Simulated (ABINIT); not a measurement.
# Quasiparticle gap of NbAgO3 (Pm-3m) in ABINIT, part 3 of 3

Wanted: ground state, empty states, screening and self-energy for NbAgO3 (Pm-3m).

ABINIT 10.8.3; LDA and many-body steps on it, plane waves. Known limits of the many-body steps: not at the basis limit; d shell near the gap, gap tends to lie low; no spin-orbit coupling; coarse k mesh.

So far. Step 3 (Bands along the symmetry lines): The gap is 1.309 eV, as in the run before at this level. Step 4 (Empty states on the mesh, 2×2×2 mesh, 55 bands): On this mesh the gap is 1.309 eV.

**5. Screening, 2×2×2 mesh, 51 bands, screening to 87.1 eV**

The RPA dielectric matrix is built and inverted for each q.

This step: RPA screening on LDA, plane waves, norm-conserving pseudopotentials.

Input file run.abi:

```
acell 3*1.0 Angstrom
rprim 
  4.023986000000 0.000000000000 0.000000000000
  0.000000000000 4.023986000000 0.000000000000
  0.000000000000 0.000000000000 4.023986000000
ntypat 3
znucl 41 47 8
natom 5
typat 1 2 3 3 3
xred 
  0.000000000000 0.000000000000 0.000000000000
  0.500000000000 0.500000000000 0.500000000000
  0.500000000000 0.000000000000 0.000000000000
  0.000000000000 0.500000000000 0.000000000000
  0.000000000000 0.000000000000 0.500000000000
pp_dirpath "pseudos"
pseudos "Nb.upf, Ag.upf, O.upf"
ecut 39
ngkpt 2 2 2
nshiftk 1
shiftk 0 0 0
kptopt 1
chksymbreak 0
istwfk *1
occopt 1
irdwfk 1
optdriver 3
nband 51
ecuteps 3.2
inclvkb 2
awtr 1
symchi 1
indata_prefix "in"
outdata_prefix "out"
tmpdata_prefix "tmp"
```

Launch:

```bash
> OMP_NUM_THREADS=1 mpirun -n 4 abinit run.abi > log
```

Numbers of over 12 decimals in the logs are rounded to 6 here.

Output:

```text
.Version 10.8.3 of ABINIT. v10.8.2 released Aug 2026.

 Symmetries : space group Pm -3 m (#221); Bravais cP (primitive cubic)
[... echo of the input left out ...]
== DATASET  1 ==================================================================
-   mpi_nproc: 4, omp_nthreads: 1 (-1 if OMP is not activated)

--- !DatasetInfo
iteration_state: {dtset: 1, }
dimensions: {natom: 5, nkpt: 4, mband: 51, nsppol: 1, nspinor: 1, nspden: 1, mpw: 5137, }
cutoff_energies: {ecut:  39.0, pawecutdg:  -1.0, }
electrons: {nelect:   5.00000000E+01, charge:   0.00000000E+00, occopt:   1.00000000E+00, tsmear:   1.00000000E-02, }

 SCREENING: Calculation of the susceptibility and dielectric matrices

 Based on a program developped by R.W. Godby, V. Olevano, G. Onida, and L. Reining.
 Incorporated in ABINIT by V. Olevano, G.-M. Rignanese, and M. Torrent.
.Using double precision arithmetic ; gwpc =  8

[... cell and pseudopotentials left out ...]
--------------------------------------------------------------------------------

 ==== K-mesh for the wavefunctions ====
 Number of points in the irreducible wedge :     4
[... list of points left out ...]
 Together with 48 symmetry operations and time-reversal symmetry
 yields     8 points in the full Brillouin Zone.

 ==== Q-mesh for the screening function ====
 Number of points in the irreducible wedge :     4
[... list of points left out ...]
 Together with 48 symmetry operations and time-reversal symmetry
 yields     8 points in the full Brillouin Zone.

 setmesh: FFT mesh size selected  =    27x   27x   27
          total number of points  =        19683

 vcoul_init : cutoff-mode = AUXILIARY_FUNCTION
 q-points for optical limit:   1
     1)      0.000010    0.000020    0.000030

- screening: taking advantage of time-reversal symmetry
- Maximum band index for partially occupied states nbvw = 25
- Remaining bands to be divided among processors   nbcw = 26
- Number of bands treated by each node ~6

 Number of electrons calculated from density =   50.0000; Expected =   50.0000
 average of density, n =  0.113711
 r_s =    1.2805
 omega_plasma =   32.5280 [eV]

 calculating chi0 at frequencies [eV] :
  1    0.000000E+00    0.000000E+00
  2    0.000000E+00    3.252802E+01

--------------------------------------------------------------------------------
  q-point number  1        q = ( 0.000000, 0.000000, 0.000000) [r.l.u.]
--------------------------------------------------------------------------------
[... chi0 elements left out ...]
 For q-point:  0.000010 0.000020 0.000030
  dielectric constant =  18.1770
  dielectric constant without local fields =  18.9501

  Average fulfillment of the sum rule on Im[epsilon] for q-point    1 :     24.30  [%]
[... wings left out ...]
  q-point number  2        q = ( 0.500000, 0.000000, 0.000000) [r.l.u.]
--------------------------------------------------------------------------------
[... chi0 elements left out ...]
  Average fulfillment of the sum rule on Im[epsilon] for q-point    2 :     34.51  [%]

 [... 2 further q-points ...]
```

Elapsed: 5.4 s, on 4 MPI ranks of Arm Neoverse V2, shared host; peak memory 0.49 GiB.

This step gave:

```
ε∞ with local fields, on this mesh, along the program's q direction : 18.18
the same without local fields                                       : 18.95
plasma frequency                                                    : 32.53 eV
plane waves in the screening matrix                                 : 123
```

Local fields lower ε∞ by 4 %. On a Γ-centred mesh this coarse the value itself is usually too large, while a short band sum pulls it down.

**6. Self-energy, 2×2×2 mesh, 51 bands, screening to 87.1 eV**

The self-energy is evaluated for the states that the input lists, and the levels follow from it, in one-shot runs by the linearised quasiparticle equation.

This step: G0W0 on LDA, plane waves, norm-conserving pseudopotentials.

Changes to run.abi since step 5:

```diff
@@ -26,8 +26,19 @@
 irdwfk 1
-optdriver 3
+optdriver 4
 nband 51
+gwcalctyp 0
+ecutsigx 39
+symsigma 1
+nkptgw 3
+kptgw 
+  0.5000000000 0.5000000000 0.0000000000
+  0.5000000000 0.0000000000 0.0000000000
+  0.0000000000 0.0000000000 0.0000000000
+bdgw 
+  23 27
+  24 28
+  23 28
 ecuteps 3.2
-inclvkb 2
-awtr 1
-symchi 1
+irdscr 1
+ppmodel 1
 indata_prefix "in"
```

Output:

```text
.Version 10.8.3 of ABINIT. v10.8.2 released Aug 2026.

 Symmetries : space group Pm -3 m (#221); Bravais cP (primitive cubic)
[... echo of the input left out ...]
== DATASET  1 ==================================================================
-   mpi_nproc: 4, omp_nthreads: 1 (-1 if OMP is not activated)

--- !DatasetInfo
iteration_state: {dtset: 1, }
dimensions: {natom: 5, nkpt: 4, mband: 51, nsppol: 1, nspinor: 1, nspden: 1, mpw: 5137, }
cutoff_energies: {ecut:  39.0, pawecutdg:  -1.0, }
electrons: {nelect:   5.00000000E+01, charge:   0.00000000E+00, occopt:   1.00000000E+00, tsmear:   1.00000000E-02, }

 SIGMA: Calculation of the GW corrections

 Based on a program developped by R.W. Godby, V. Olevano, G. Onida, and L. Reining.
 Incorporated in ABINIT by V. Olevano, G.-M. Rignanese, and M. Torrent.
.Using double precision arithmetic ; gwpc =  8

[... cell and pseudopotentials left out ...]
--------------------------------------------------------------------------------

 ==== K-mesh for the wavefunctions ====
 Number of points in the irreducible wedge :     4
[... list of points left out ...]
 Together with 48 symmetry operations and time-reversal symmetry
 yields     8 points in the full Brillouin Zone.

 ==== Q-mesh for screening function ====
 Number of points in the irreducible wedge :     4
[... list of points left out ...]
 Together with 48 symmetry operations and time-reversal symmetry
 yields     8 points in the full Brillouin Zone.

 vcoul_init : cutoff-mode = AUXILIARY_FUNCTION
 q-points for optical limit:   1
     1)      0.000010    0.000020    0.000030
 setmesh: FFT mesh size selected  =    45x   45x   45
          total number of points  =        91125

 Number of electrons calculated from density =   50.0000; Expected =   50.0000
 average of density, n =  0.113711
 r_s =    1.2805
 omega_plasma =   32.5280 [eV]

 === KS Band Gaps ===
  >>>> For spin  1
   Minimum direct gap =   1.5134 [eV], located at k-point      :   0.5000  0.0000  0.0000
   Fundamental gap    =   1.3087 [eV], Top of valence bands at :   0.5000  0.5000  0.0000
                                       Bottom of conduction at :   0.5000  0.0000  0.0000
 SIGMA fundamental parameters:
 PLASMON POLE MODEL  1
 number of plane-waves for SigmaX                 5137
 number of plane-waves for SigmaC and W            123
 number of plane-waves for wavefunctions          5137
 number of bands                                    51
 number of independent spin polarizations            1
 number of spinorial components                      1
 number of k-points in IBZ                           4
 number of q-points in IBZ                           4
 number of symmetry operations                      48
 number of k-points in BZ                            8
 number of q-points in BZ                            8
 number of frequencies for dSigma/dE                 9
 frequency step for dSigma/dE [eV]                0.25
 number of omega for Sigma on real axis              0
 max omega for Sigma on real axis  [eV]           0.00
 zcut for avoiding poles [eV]                     0.10

 EPSILON^-1 parameters (SCR file):
 dimension of the eps^-1 matrix on file            123
 dimension of the eps^-1 matrix used               123
 number of plane-waves for wavefunctions          5137
 number of bands                                    51
 number of q-points in IBZ                           4
 number of frequencies                               2
 number of real frequencies                          1
 number of imag frequencies                          1

 matrix elements of self-energy operator (all in [eV])

 Perturbative Calculation

--- !SelfEnergy_ee
iteration_state: {dtset: 1, }
kpoint     : [   0.500,    0.500,    0.000, ]
spin       : 1
KS_gap     :    3.797
QP_gap     :    5.189
Delta_QP_KS:    1.392
data: !SigmaeeData |
     Band     E0 <VxcDFT>   SigX SigC(E0)      Z dSigC/dE  Sig(E)    E-E0       E
       23   5.202 -23.628 -29.334   5.633   0.775  -0.290 -23.685  -0.057   5.146
       24   5.202 -23.628 -29.334   5.633   0.775  -0.290 -23.685  -0.057   5.146
       25   5.828 -21.234 -26.089   5.494   0.757  -0.321 -20.750   0.485   6.312
       26   9.625 -18.661 -12.514  -3.726   0.775  -0.290 -16.785   1.877  11.501
       27   9.625 -18.661 -12.514  -3.726   0.775  -0.290 -16.785   1.877  11.501

--- !SelfEnergy_ee
iteration_state: {dtset: 1, }
kpoint     : [   0.500,    0.000,    0.000, ]
spin       : 1
KS_gap     :    1.513
QP_gap     :    3.178
Delta_QP_KS:    1.664
data: !SigmaeeData |
     Band     E0 <VxcDFT>   SigX SigC(E0)      Z dSigC/dE  Sig(E)    E-E0       E
       24   5.623 -22.855 -28.360   5.699   0.767  -0.303 -22.706   0.149   5.772
       25   5.623 -22.855 -28.360   5.699   0.767  -0.303 -22.706   0.149   5.772
       26   7.136 -16.038  -9.802  -3.986   0.806  -0.241 -14.225   1.813   8.949
       27   9.593 -18.628 -12.538  -3.688   0.780  -0.282 -16.754   1.873  11.466
       28   9.593 -18.628 -12.538  -3.688   0.780  -0.282 -16.754   1.873  11.466

--- !SelfEnergy_ee
iteration_state: {dtset: 1, }
kpoint     : [   0.000,    0.000,    0.000, ]
spin       : 1
KS_gap     :    2.559
QP_gap     :    3.769
Delta_QP_KS:    1.210
data: !SigmaeeData |
     Band     E0 <VxcDFT>   SigX SigC(E0)      Z dSigC/dE  Sig(E)    E-E0       E
       23   4.728 -20.178 -25.329   5.842   0.755  -0.324 -19.656   0.522   5.250
       24   4.728 -20.178 -25.329   5.842   0.755  -0.324 -19.656   0.522   5.250
       25   4.728 -20.178 -25.329   5.842   0.755  -0.324 -19.656   0.522   5.250
       26   7.287 -16.852 -10.956  -3.741   0.804  -0.244 -15.120   1.732   9.020
       27   7.287 -16.852 -10.956  -3.741   0.804  -0.244 -15.120   1.732   9.020
       28   7.287 -16.852 -10.956  -3.741   0.804  -0.244 -15.120   1.732   9.020

== END DATASET(S) ==============================================================
================================================================================

 -outvars: echo values of variables after computation  --------
           etotal      0.0000000000E+00
            nband          51
             nkpt           4
          spgroup         221
 [... the other variables as echoed above ...]

 Calculation completed.
```

Elapsed: 4.2 s, on 4 MPI ranks; peak memory 0.72 GiB; 17 s of CPU time.

Numbers from this step:

| Property | Result |
| --- | --- |
| G0W0 gap on the points computed | 2.637 eV |
| starting gap on the mesh | 1.309 eV |
| k of the valence top | 0.5, 0.5, 0 |
| k of the conduction bottom | 0.5, 0, 0 |
| Z at the valence top | 0.757 |
| Z at the conduction bottom | 0.806 |
| least direct G0W0 gap on the computed points | 3.177 eV |

The gap on the mesh goes from 1.31 eV to 2.64 eV, a correction of +1.33 eV.

Limits: finite bands, cutoff and mesh; d shell near the gap, gap tends to lie low; no spin-orbit coupling; coarse k mesh. v1 is the top filled band, c1 the lowest empty one. Levels before and after the correction, in eV, zero at the valence-band top of each column:

```
           conduction bottom  valence top
Kohn-Sham               1.31         0.00
     G0W0               2.64         0.00
```

```csv
,level,energy (eV)
Kohn-Sham,(0.5 0.5 0) v3-v2,-0.625
Kohn-Sham,(0.5 0.5 0) v1,0.000
Kohn-Sham,(0.5 0.5 0) c1-c2,3.797
Kohn-Sham,(0.5 0 0) v2-v1,-0.205
Kohn-Sham,(0.5 0 0) c1,1.309
Kohn-Sham,(0.5 0 0) c2-c3,3.766
G0W0,(0.5 0.5 0) v3-v2,-1.166
G0W0,(0.5 0.5 0) v1,0.000
G0W0,(0.5 0.5 0) c1-c2,5.189
G0W0,(0.5 0 0) v2-v1,-0.540
G0W0,(0.5 0 0) c1,2.637
G0W0,(0.5 0 0) c2-c3,5.154
```

**7. Where the time went**

Times are wall times on 4 MPI ranks of Arm Neoverse V2, shared host, good to a factor of about two.

```csv
step,time,share,memory (GiB)
ground state,40 s,39 %,0.36
bands along the symmetry lines,46 s,44 %,0.39
empty states on the mesh,7.8 s,8 %,0.29
screening,5.4 s,5 %,0.49
self-energy,4.2 s,4 %,0.72
```

**8. Summary of results**

```yaml
lda_gap: 1.31 eV, indirect
g0w0_gap_on_the_mesh: 2.64 eV
gw_settings: 2×2×2 mesh, 51 bands, screening to 87.1 eV, Godby-Needs plasmon pole
known_limits: not at the basis limit; d shell near the gap, gap tends to lie low; no spin-orbit coupling; coarse k mesh
```

**Reading.** G0W0 moves the gap on the mesh from 1.31 eV to 2.64 eV (+1.33 eV), with Z of 0.76 and 0.81 at the edges. Local fields lower the RPA ε∞ on this mesh from 18.95 to 18.18; a Γ-centred mesh this coarse tends to raise both, most where the direct gap is narrow, while a short band sum lowers them. Only 3 of the mesh's irreducible points were corrected, so a valley elsewhere could overtake. Bands and cutoff are finite, so the gap is not at the basis limit. The miss can reach some tenths of an eV and take either sign; the mesh is an error of its own. In the G0W0 run levels were corrected at 3 k points alone, so a gap called «on the mesh» is the least over those, and an edge elsewhere would be missed. The 2×2×2 mesh is coarse for this cell, which bears on the long-range parts of exchange and screening. This is the ideal cubic cell; many perovskites, halides above all, are cubic only on average, and local tilts or off-centring can widen the gap. A d shell, filled or nearly so, lies near the gap. One-shot GW converges very slowly in bands there, not always from below, and on a semilocal start the gap tends to come out low; starts rich in exact exchange can overshoot instead. The many-body steps are scalar-relativistic: spin-orbit coupling is not in them.

[Paths, hosts, dates, memory and timing lines, banners, echoed tables and standing remarks are left out of the program output.]

[Logs are printed without paths, hosts, clocks, repeated set-up lines and the standing remarks that a program may print on its own settings, such as how far it seeks lower states.]

[Runs of the session that timed out or met a known fault of the program may be left out.]

[Hosts, paths, dates, database ids (printed as entryN), source tags and the programs' standing remarks are cut or masked in the printed files.]

[G0W0 gaps are taken among the corrected bands and points alone; a level outside them can change the order at an edge.]

[Where the unnamed code stands beside ABINIT at settings called matched, ABINIT's density can come from a denser mesh and the files from another edition; pairs whose starting gaps differed by over 0.03 eV were left out, so agreement reads better than it is.]
